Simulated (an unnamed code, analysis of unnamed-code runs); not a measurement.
**V_Cl (0) in a 81-atom cell of SrCl2 (Fm-3m)**

Wanted: the geometry of V_Cl at charge 0 in SrCl2 (Fm-3m), and the states that it brings. We take a cell of 81 host atoms with 1 Cl taken out.

Main program and level: unnamed code; plane-wave PAW DFT, LDA; relaxation and single points of a defect supercell.

## 1. The starting structure

The cell holds 80 atoms: 27 Sr and 53 Cl. Its edges and angles: a = 14.429 Å, b = 14.429 Å, c = 14.429 Å, α = 60.0°, β = 60.0°, γ = 60.0°. It derives from SrCl2 (space group Fm-3m). Nearest the centre at fractional (0.250, 0.583, 0.583): Sr24 at 2.95 Å, Sr51 at 2.95 Å, Sr48 at 2.95 Å, Sr42 at 2.95 Å, Cl26 at 3.40 Å, Cl17 at 3.40 Å, Cl23 at 3.40 Å, Cl41 at 3.40 Å.

Structure file:

```xyz
80
Lattice="0.0000 10.2029 10.2029 10.2029 0.0000 10.2029 10.2029 10.2029 0.0000" Properties=species:S:1:pos:R:3 pbc="T T T"
Sr    0.0000    0.0000    0.0000
Cl    5.1014    5.1014    5.1014
Cl    1.7005    1.7005    1.7005
Sr    3.4010    3.4010    0.0000
Cl    8.5024    8.5024    5.1014
Cl    5.1014    5.1014    1.7005
Sr    6.8019    6.8019    0.0000
Cl   11.9034   11.9034    5.1014
Cl    8.5024    8.5024    1.7005
Sr    3.4010    0.0000    3.4010
Cl    8.5024    5.1014    8.5024
Cl    5.1014    1.7005    5.1014
Sr    6.8019    3.4010    3.4010
Cl    8.5024    5.1014    5.1014
Sr   10.2029    6.8019    3.4010
Cl   15.3043   11.9034    8.5024
Cl   11.9034    8.5024    5.1014
Sr    6.8019    0.0000    6.8019
Cl   11.9034    5.1014   11.9034
Cl    8.5024    1.7005    8.5024
Sr   10.2029    3.4010    6.8019
Cl   15.3043    8.5024   11.9034
Cl   11.9034    5.1014    8.5024
Sr   13.6038    6.8019    6.8019
Cl   18.7053   11.9034   11.9034
Cl   15.3043    8.5024    8.5024
Sr    0.0000    3.4010    3.4010
Cl    5.1014    8.5024    8.5024
Cl    1.7005    5.1014    5.1014
Sr    3.4010    6.8019    3.4010
Cl    8.5024   11.9034    8.5024
Cl    5.1014    8.5024    5.1014
Sr    6.8019   10.2029    3.4010
Cl   11.9034   15.3043    8.5024
Cl    8.5024   11.9034    5.1014
Sr    3.4010    3.4010    6.8019
Cl    8.5024    8.5024   11.9034
Cl    5.1014    5.1014    8.5024
Sr    6.8019    6.8019    6.8019
Cl   11.9034   11.9034   11.9034
Cl    8.5024    8.5024    8.5024
Sr   10.2029   10.2029    6.8019
Cl   15.3043   15.3043   11.9034
Cl   11.9034   11.9034    8.5024
Sr    6.8019    3.4010   10.2029
Cl   11.9034    8.5024   15.3043
Cl    8.5024    5.1014   11.9034
Sr   10.2029    6.8019   10.2029
Cl   15.3043   11.9034   15.3043
Cl   11.9034    8.5024   11.9034
Sr   13.6038   10.2029   10.2029
Cl   18.7053   15.3043   15.3043
Cl   15.3043   11.9034   11.9034
Sr    0.0000    6.8019    6.8019
Cl    5.1014   11.9034   11.9034
Cl    1.7005    8.5024    8.5024
Sr    3.4010   10.2029    6.8019
Cl    8.5024   15.3043   11.9034
Cl    5.1014   11.9034    8.5024
Sr    6.8019   13.6038    6.8019
Cl   11.9034   18.7053   11.9034
Cl    8.5024   15.3043    8.5024
Sr    3.4010    6.8019   10.2029
Cl    8.5024   11.9034   15.3043
Cl    5.1014    8.5024   11.9034
Sr    6.8019   10.2029   10.2029
Cl   11.9034   15.3043   15.3043
Cl    8.5024   11.9034   11.9034
Sr   10.2029   13.6038   10.2029
Cl   15.3043   18.7053   15.3043
Cl   11.9034   15.3043   11.9034
Sr    6.8019    6.8019   13.6038
Cl   11.9034   11.9034   18.7053
Cl    8.5024    8.5024   15.3043
Sr   10.2029   10.2029   13.6038
Cl   15.3043   15.3043   18.7053
Cl   11.9034   11.9034   15.3043
Sr   13.6038   13.6038   13.6038
Cl   18.7053   18.7053   18.7053
Cl   15.3043   15.3043   15.3043
```

Screening for the image-charge correction: ε∞ = 3.02, ε0 = 7.80, from a response run on this crystal (DFPT, PBEsol) at that run's own cell.

The cell's shortest repeat is 14.4 Å.

The total moment is held at 1 μB.

## 2. Geometry, LDA

Each atom starts 0.05 Å or so off its site in a random direction: a symmetric start keeps its symmetry, and would miss off-centre moves and Jahn–Teller distortions. Forces are taken at the zone centre alone. The electron count is odd, so at least one spin is unpaired; this run locks the moment at 1 μB.

File q0_M1.relax_smeared/input.yaml:

```yaml
crystal:
  lattice:
    - [0.0, 3.40095888, 3.40095888]
    - [3.40095888, 0.0, 3.40095888]
    - [3.40095888, 3.40095888, 0.0]
  atoms:
    - { symbol: Sr, position: [0.0, 0.0, 0.0] }
    - { symbol: Cl, position: [0.75, 0.75, 0.75] }
    - { symbol: Cl, position: [0.25, 0.25, 0.25] }
  supercell: [3, 3, 3]
  defects: [{ vacancy: 13 }]
basis:
  ecutwfc: 420
  xc_grid: 2
hamiltonian:
  xc: lda
kpoints:
  mp_grid: { grid: [1, 1, 1] }
magnetization:
  spin_polarized: true
  initial_magnetization: 1
  spin_locking: { lock_magnetization: hard }
scf:
  occupations: { method: fermi_dirac, width: 0.01 }
  max_iter: 80
output:
  forces: true
  charged_corrections: { epsilon: 3.02, static_epsilon: 7.8 }
relax:
  f_tol: 0.01
  max_steps: 80
  random_displacement: { amplitude: 0.05, seed: 7 }
checkpoint:
  write: "../q0_M1.relax_smeared.run"
  compress: false
  write_wavefunctions: true
  write_every: 100000
```

Command:

```sh
$ dft run input.yaml --threads 4 --pin off --max-ram 7536MiB --backend cpu --events-out ev --progress --plain --runs-dir out
```

Numbers of over 12 decimals in the logs are rounded to 6 here.

Output:

```text
[... repeated set-up lines and file paths are left out, and long positions are rounded to six places ...]
Engine: dft, x86_64-unknown-linux-gnu
Pseudopotentials: kind: paw
Pseudopotential: Sr, paw, valence charge 10, recommended cutoff 420 eV (normal), Sr.paw
Pseudopotential: Cl, paw, valence charge 7, recommended cutoff 420 eV (normal), Cl.paw
Functional definition: SPW92
  exchange = slater_x
  correlation = pw_c
Crystal: 80 atoms, lattice volume = 2124.212 Å³
Basis set: ecut = 420 eV, 41391 PW (Γ), exchange–correlation on 200×200×200 points (8 copies of the dense FFT grid, shifted against one another)
Bands: 401, of which v1, the nominal top of the filled ones, is band 321 counted from 1 (320 counted from 0)
Symmetry: 1 space group operations
k-points: 1
Non-local potential: Sr, projectors of the file, l = 0: 3, l = 1: 2, l = 2: 2
Non-local potential: Cl, projectors of the file, l = 0: 2, l = 1: 2, l = 2: 2
PAW form: soft (Blöchl's): semilocal exchange-correlation on the pseudo side does not see the compensation charge
PAW frozen core: Sr, regenerated for the run's functional, and the local potential with it (the file was generated under x = pbe(κ = 0.804, μ = 0.219515), c = pbe(β = 0.066725))
PAW frozen core: Cl, regenerated for the run's functional, and the local potential with it (the file was generated under x = pbe(κ = 0.804, μ = 0.219515), c = pbe(β = 0.066725))
PAW one-centre angular grid: Sr, 110 points (default); XC on 64 Gauss nodes
PAW one-centre angular grid: Cl, 110 points (default); XC on 64 Gauss nodes
Initial density: superposition of atomic densities (chi_scale 0.1, normalization cell, long waves kept (reshape's long-wave potential 0.18 eV rms))
Starting moments: Σ|m| = 1 μB on 80 of 80 sites
Initial wavefunctions: pseudopotential atomic-orbital guess
Functional: x = slater, c = lda
SCF iter   1: F=—  HF=-148570.214630 eV  |F-HF|=—  |Δ(HF+E_count)|=         —  Δρ=2.29e-2 (↑2.29e-2 ↓2.29e-2)  dr2=8.81e1  dr2_m=2.99e-2  M=1.000 μB ∫|m|=1.025 μB  β_m=0.30  ethr=3.10e-3  ⟨swp⟩=12.0  Hψ=5100  notcnv=0  defer=6
preconditioner: auto → Resta (q_TF=auto, 2.234 Å⁻¹)  ε∞=4.2  [insulator: Δε(μ)=1.150 eV  Ē_g=9.315 eV  σ=0.010 eV  W_gap=1.00  n_scr=410 (ndim 8)  ℏωp=16.6 eV  f_vac=0.006  D(μ)=0.00/eV (n_scr^D=0)  ε∞_Penn≈4.2]
spin=Collinear: Resta preconditioning applied to the charge; magnetization (m = ρ↑ − ρ↓) channel mixes plain (no charge-response kernel on spin).
SCF iter   2: F=—  HF=-148549.991131 eV  |F-HF|=—  |Δ(HF+E_count)|=    2.02e1  Δρ=1.40e-2 (↑1.39e-2 ↓1.40e-2)  dr2=3.67e1  dr2_m=1.61e-2  M=1.000 μB ∫|m|=1.019 μB  β_m=0.55  ethr=3.10e-3  ⟨swp⟩=4.0  Hψ=1583  notcnv=0  defer=151
SCF iter   3: F=—  HF=-148534.429188 eV  |F-HF|=—  |Δ(HF+E_count)|=    1.56e1  Δρ=3.58e-3 (↑3.54e-3 ↓3.58e-3)  dr2=2.45e0  dr2_m=5.45e-4  M=1.000 μB ∫|m|=1.016 μB  β_m=0.77  ethr=3.10e-3  ⟨swp⟩=6.5  Hψ=2282  notcnv=0  defer=146
SCF iter   4: F=—  HF=-148533.584607 eV  |F-HF|=—  |Δ(HF+E_count)|=   8.45e-1  Δρ=1.36e-3 (↑1.36e-3 ↓1.31e-3)  dr2=2.04e-1  dr2_m=9.40e-5  M=1.000 μB ∫|m|=1.046 μB  β_m=0.86  ethr=3.83e-4  ⟨swp⟩=5.0  Hψ=1720  notcnv=0  defer=146
SCF iter   5: F=—  HF=-148533.566397 eV  |F-HF|=—  |Δ(HF+E_count)|=   1.82e-2  Δρ=2.74e-4 (↑2.74e-4 ↓2.60e-4)  dr2=1.01e-2  dr2_m=2.91e-5  M=1.000 μB ∫|m|=1.023 μB  β_m=0.93  ethr=3.17e-5  ⟨swp⟩=4.5  Hψ=1417  notcnv=0  defer=146
SCF iter   6: F=—  HF=-148533.573427 eV  |F-HF|=—  |Δ(HF+E_count)|=   7.03e-3  Δρ=6.20e-5 (↑6.20e-5 ↓5.84e-5)  dr2=4.23e-4  dr2_m=8.84e-6  M=1.000 μB ∫|m|=1.022 μB  β_m=0.96  ethr=1.58e-6  ⟨swp⟩=4.0  Hψ=1008  notcnv=0  defer=146
SCF iter   7: F=—  HF=-148533.573837 eV  |F-HF|=—  |Δ(HF+E_count)|=   4.11e-4  Δρ=2.08e-5 (↑1.95e-5 ↓2.08e-5)  dr2=4.44e-5  dr2_m=2.56e-7  M=1.000 μB ∫|m|=1.021 μB  β_m=0.95  ethr=6.60e-8  ⟨swp⟩=2.0  Hψ=1207  notcnv=0  defer=146
SCF iter   8: F=-148533.573851 eV  HF=-148533.573852 eV  |F-HF|=5.07e-7  |Δ(HF+E_count)|=   1.45e-5  Δρ=4.95e-6 (↑4.95e-6 ↓4.58e-6)  dr2=2.41e-6  dr2_m=7.68e-9  M=1.000 μB ∫|m|=1.021 μB  ethr=3.90e-10  ⟨swp⟩=3.0  Hψ=2869  notcnv=0
SCF 1 converged in 8 iterations: F = -148533.573851 eV  dr2 = 2.41e-6
  greatest PAW one-centre occupation: 0.987 electrons in one spin orbital (limit 2), on the Sr atom at site 23 (counted from 0), in its partial waves of l = 0
relax step   1: F+E_penalty+E_count = -148533.57385105 eV  Δ(F+E_penalty+E_count) = +0.000e0 eV  max|allowed force component| = 3.357e-1 eV/Å  Δτ_max = 0.0000 Å  (8 SCF iters, dr2 threshold 2.50e-6 eV, accepted)
[... the SCF cycles and remarks between the steps are left out from here to the last step ...]
relax step   2: F+E_penalty+E_count = -148533.90411545 eV  Δ(F+E_penalty+E_count) = -3.303e-1 eV  max|allowed force component| = 1.732e-1 eV/Å  Δτ_max = 0.1055 Å  (6 SCF iters, dr2 threshold 7.05e-6 eV, accepted)
relax step   3: F+E_penalty+E_count = -148533.97088441 eV  Δ(F+E_penalty+E_count) = -6.677e-2 eV  max|allowed force component| = 4.789e-3 eV/Å  Δτ_max = 0.0387 Å  (6 SCF iters, dr2 threshold 1.88e-6 eV, accepted)
iter 1 solved again at ethr=5.07e-11 eV; its pass at ethr=3.10e-3 eV (dr2=3.25e-7 eV) is discarded
SCF iter   1: F=—  HF=-148533.970884 eV  |F-HF|=—  |Δ(HF+E_count)|=         —  Δρ=1.68e-6 (↑1.68e-6 ↓1.68e-6)  dr2=3.25e-7  dr2_m=8.10e-11  M=1.000 μB ∫|m|=1.022 μB  β_m=0.30  ethr=5.07e-11  ⟨swp⟩=1.0  Hψ=2232  notcnv=0  defer=146
SCF iter   2: F=—  HF=-148533.970884 eV  |F-HF|=—  |Δ(HF+E_count)|=   1.04e-8  Δρ=1.15e-6 (↑1.15e-6 ↓1.15e-6)  dr2=1.69e-7  dr2_m=5.19e-11  M=1.000 μB ∫|m|=1.022 μB  β_m=0.64  ethr=5.07e-11  ⟨swp⟩=1.0  Hψ=656  notcnv=0  defer=146
SCF iter   3: F=-148533.970884 eV  HF=-148533.970884 eV  |F-HF|=7.19e-9  |Δ(HF+E_count)|=   6.82e-8  Δρ=2.66e-7 (↑2.64e-7 ↓2.66e-7)  dr2=1.52e-8  dr2_m=4.21e-12  M=1.000 μB ∫|m|=1.022 μB  ethr=1.56e-11  ⟨swp⟩=3.5  Hψ=2039  notcnv=0
SCF 4 converged in 3 iterations: F = -148533.970884 eV  dr2 = 1.52e-8
relax step   4: F+E_penalty+E_count = -148533.97088448 eV  Δ(F+E_penalty+E_count) = -7.017e-8 eV  max|allowed force component| = 4.802e-3 eV/Å  Δτ_max = 0.0000 Å  (3 SCF iters, accepted)
NSCF: frozen V_eff on 1 k-points
the band table was solved once a step of the walk had ended and its energy, with any forces and stress, was formed, with the checks that follow a solve (3520 applications of the Hamiltonian). They found nothing against the state; [...]
SCF converged after 3 iterations
Magnetization: 1.0000 μB (321.0000 up, 320.0000 down)
Absolute magnetization: 1.0210 μB (∫|ρ↑−ρ↓|, with the PAW one-centre terms)
Spin contamination: 0.0007 ħ² per cell (⟨S²⟩ above its minimum at these occupations)
Per-site moments (μB) at R_I (Å): [(0.00052267, 1.211914), (0.000263049, 1.215225), (0.000107686, 1.214927), [... 77 left out ...]
Free energy (F): -148533.970884 eV
Harris-Foulkes:  -148533.970884 eV  (|F-HF|=7.19e-9)
Internal energy: -148533.970884 eV  (E = F + TS)
E sigma→0 (E₀):  -148533.970884 eV
Fermi energy:    7.977343 (↑ 8.272348, ↓ 5.794100) eV
--- Per-component energies (eV) ---
  E_band       = -3700.601685
  E_kinetic    = 15221.696279
  E_local      = -31025.603288  (includes V_loc(G=0)·N_el)
  E_nonlocal   = 7166.833263
  E_hartree    = 8436.327181
  E_xc         = -10284.720800
  E_vxc        = -10856.445356  (∫ρ·V_xc dr)
  E_paw        = -103262.735913  (= ΣΔE_a)
  E_vpaw       = -1079.742104  (= ΣTr[D̂ρ^β])
  E_aug_tail   = 0.005239  (compensation charges beyond the density's cutoff)
  E_ewald      = -34803.810564
  E_core_change = 18.037718  (= ΣΔE_core)
  E_smearing   = -0.000000  (= −TS)
  E_closure    = -0.000000  (closes the sum)
  Σ components = -148533.970884   (vs F -148533.970884, Δ=0.00e0)
--- Forces (eV/Å), atoms counted from 1 ---
  atom   1  Sr    -0.00078220     0.00215939     0.00091737
  atom   2  Cl    -0.00030940    -0.00127949    -0.00370516
  [... 14 atoms left out ...]
  atom  17  Cl    -0.00176407     0.00040927    -0.00108316
  [... 5 atoms left out ...]
  atom  23  Cl    -0.00062796    -0.00208388     0.00292527
  atom  24  Sr    -0.00027756    -0.00108473    -0.00146725
  [... 1 atom left out ...]
  atom  26  Cl    -0.00014459    -0.00209191     0.00015785
  [... 14 atoms left out ...]
  atom  41  Cl    -0.00016067    -0.00181965    -0.00055583
  atom  42  Sr     0.00069614     0.00340981    -0.00082484
  [... 1 atom left out ...]
  atom  44  Cl     0.00206111     0.00443084    -0.00213478
  [... 3 atoms left out ...]
  atom  48  Sr    -0.00231779    -0.00071997     0.00401781
  [... 1 atom left out ...]
  atom  50  Cl     0.00078773    -0.00137267     0.00179742
  atom  51  Sr     0.00157099     0.00077830    -0.00349167
  [... 29 atoms left out ...]
  max |Σ_I F_I| component: 3.38e-6 eV/Å
--- Band table (eV) ---
  k-point 0 ↑: bands = ["-28.9939", "-28.9916", "-28.9914", "-28.9910", [... 393 left out ...] "10.8323", "10.8325", "10.8912", "10.8922"]
  k-point 0 ↓: bands = ["-28.9933", "-28.9911", "-28.9908", "-28.9905", [... 393 left out ...] "10.8554", "10.8558", "10.9033", "10.9042"]
--- Relaxed structure (4 steps of the walk, 4 accepted, 0 SCFs on fresh bases) ---
  F+E_penalty+E_count = -148533.97088448 eV   max|allowed force component| = 4.802e-3 eV/Å
  atoms:
    - { symbol: Sr, position: [-3.1863012552788673e-7, 0.000116, -0.000140] }
    - { symbol: Cl, position: [0.249972, 0.250276, 0.249844] }
    [... 14 atoms left out ...]
    - { symbol: Cl, position: [0.085982, 0.419836, 0.747066] }
    [... 5 atoms left out ...]
    - { symbol: Cl, position: [0.085885, 0.747184, 0.419685] }
    - { symbol: Sr, position: [-0.000732, 0.667018, 0.666850] }
    [... 1 atom left out ...]
    - { symbol: Cl, position: [0.086134, 0.747249, 0.747023] }
    [... 14 atoms left out ...]
    - { symbol: Cl, position: [0.413687, 0.419684, 0.419553] }
    - { symbol: Sr, position: [0.333226, 0.333144, 0.666735] }
    [... 1 atom left out ...]
    - { symbol: Cl, position: [0.413578, 0.419919, 0.746777] }
    [... 3 atoms left out ...]
    - { symbol: Sr, position: [0.333157, 0.666944, 0.333047] }
    [... 1 atom left out ...]
    - { symbol: Cl, position: [0.413616, 0.747297, 0.419472] }
    - { symbol: Sr, position: [0.333374, 0.667135, 0.666625] }
    [... 29 atoms left out ...]
```

Elapsed: 83 s, on 4 threads of Intel Xeon Platinum 8488C (Sapphire Rapids), shared host; peak memory 4.5 GiB; 5.4 min of CPU time.

The steps of the relaxation:

```csv
step,energy less that of the first step (eV),largest force component (eV/Å)
1,0.0000,0.3357
2,-0.3303,0.1732
3,-0.3970,0.0048
4,-0.3970,0.0048
```

The atoms that moved most (Å, from the sites as typed, ahead of the random displacement, the mean shift of all atoms taken out):

```csv
atom,dx,dy,dz,length
Cl44,-0.001,-0.062,0.001,0.062
Cl26,-0.060,0.001,0.000,0.060
Cl23,0.001,0.059,-0.003,0.059
Cl17,0.001,-0.001,0.059,0.059
Cl50,0.000,0.000,-0.059,0.059
Cl41,0.059,0.001,0.000,0.059
Cl79,-0.019,0.000,0.000,0.019
Cl34,0.001,-0.018,0.000,0.018
```

The largest force component ends at 0.0048 eV/Å, within the tolerance of 0.01 eV/Å. The energy fell by 0.40 eV, counted from the randomly displaced start.

The atoms nearest to the centre after the run:

```csv
atom,distance (Å)
Sr42,2.948
Sr48,2.949
Sr51,2.951
Sr24,2.954
Cl44,3.337
Cl41,3.341
Cl17,3.342
Cl50,3.342
Cl26,3.343
Cl23,3.344
```

(Part 1 of 2 ends here.)

[Logs are printed without paths, hosts, clocks, repeated set-up lines and the standing remarks that a program may print on its own settings, such as how far it seeks lower states.]

[Hosts, paths, dates, database ids (printed as entryN), source tags and the programs' standing remarks are cut or masked in the printed files.]

[A defect's name tells the site on which it was built; relaxed atoms can leave that site.]

[For some hosts the program warned that the k-mesh of the response run may be too coarse for force constants and the static dielectric constant; such warnings are not shown here.]
